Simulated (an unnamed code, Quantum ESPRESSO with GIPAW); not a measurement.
# 11B NMR parameters across crystals

All values are calculated: GIPAW with PBEsol, plane-wave PAW files from pslibrary 1.0.0 recipes, without spin-orbit coupling (Quantum ESPRESSO with GIPAW, a patched development version); field gradients by the unnamed code, PAW set soft_2. To turn shieldings into shifts, lines fitted to measured solids are used. 11B: δ = (95.3 − σ) / 1.024, zero at BF3.Et2O, fitted to 5 measured values, from BN, Ca(BH4)2, CaSi2B2O8 and LiBH4, with a scatter of 1.9 ppm r.m.s., with σ taken with the shape term of a sphere. Kinds of site that fitted badly were split off after the misses were seen, so the scatter is that of the points kept. Spans are on the shift scale, from tensors without the shape term.

Some cells are computed entries of the Materials Project and may be hypothetical forms.

One B site from each crystal (a cation's neighbours lie within 1.2 to 1.3 times its shortest bond, with room for larger anions, an anion's are the cations that count it, and covalent partners count by their radii):

```tsv
crystal	space group	surroundings	neighbours	mean bond (Å)	δ_iso (ppm)	span (ppm)	|C_Q| (MHz)
BN	R3m	BN3	3	1.446	27.0	36.2	2.72
SrAl2B2O7	R32	BO3	3	1.388	17.3	0.5	2.40
B	R-3m	6 B neighbours	6	1.764	2.2	16.2	1.40
CaSi2B2O8	Pnma	BO4	4	1.475	-0.3	8.9	-
BPO4	P3_121	BO4	4	1.462	-4.2	1.9	0.11
Ca(BH4)2	P-4	BH4	4	1.232	-30.3	11.2	-
LiBH4	Pnma	BH4	4	1.231	-44.5	6.0	-
LiBH4	Ama2	BH4	4	1.223	-45.0	12.3	0.24
LiBH4	F-43m	BH4	4	1.225	-50.3	0.0	0.00
```

Ranges by kind of site: O4: -4.2 to -0.3 ppm (2 sites); H4: -50.3 to -30.3 ppm (4 sites).

Q: What do these two sites give?

```tsv
crystal	space group	surroundings	neighbours	mean bond (Å)
B2O3	Cmc2_1	BO4	4	1.475
NaBH4	P-42_1c	BH4	4	1.230
```

Calculated:

```tsv
crystal	space group	surroundings	neighbours	mean bond (Å)	δ_iso (ppm)	span (ppm)	|C_Q| (MHz)
B2O3	Cmc2_1	BO4	4	1.475	-0.9	23.8	0.99
NaBH4	P-42_1c	BH4	4	1.230	-45.6	0.4	0.02
```

B2O3 (Cmc2_1) lies inside the range of the 2 listed sites of the same kind. NaBH4 (P-42_1c) lies inside the range of the 4 listed sites of the same kind.

Wall times in the study that this comes from, which may hold more runs than are used here (PBEsol), on shared hosts:

| program | run | formula | atoms | k-mesh | cutoff | hardware | runs | wall time |
| --- | --- | --- | --- | --- | --- | --- | --- | --- |
| unnamed code | SCF and fields at the nuclei | BPO4 | 18 | 5×5×2 | 420 eV | 8 threads of Arm Neoverse V2 | 1 | 1.9 s |
| unnamed code | SCF and fields at the nuclei | BN; LiBH4; B2O3 | 2 to 12 | 4×4×4 to 10×10×10 | 420 eV | 4 threads of Arm Neoverse V1 | 3 | 0.65 to 1.7 s each |
| unnamed code | SCF and fields at the nuclei | KBF4; LiBH4 | 6 | 5×4×4 to 7×7×7 | 420 eV | 4 threads of AMD EPYC 7R43 (Zen 3) | 2 | 0.47 to 3.2 s each |
| unnamed code | SCF and fields at the nuclei | SrAl2B2O7; B | 12 | 4×4×4 to 5×5×5 | 420 eV | 4 threads of Arm Neoverse V2 | 2 | 2 to 2.6 s each |
| unnamed code | SCF and fields at the nuclei | NaBH4 | 12 | 4×4×3 | 420 eV | 4 threads of Intel Xeon Platinum 8488C (Sapphire Rapids) | 1 | 0.72 s |

Each time is that of one step. Some steps read the files of earlier runs, which need not all be listed here.

[Logs are printed without paths, hosts, clocks, repeated set-up lines and the standing remarks that a program may print on its own settings, such as how far it seeks lower states.]

[Hosts, paths, dates, database ids (printed as entryN), source tags and the programs' standing remarks are cut or masked in the printed files.]

[This study's Quantum ESPRESSO runs used a patched development version (8.0dev).]
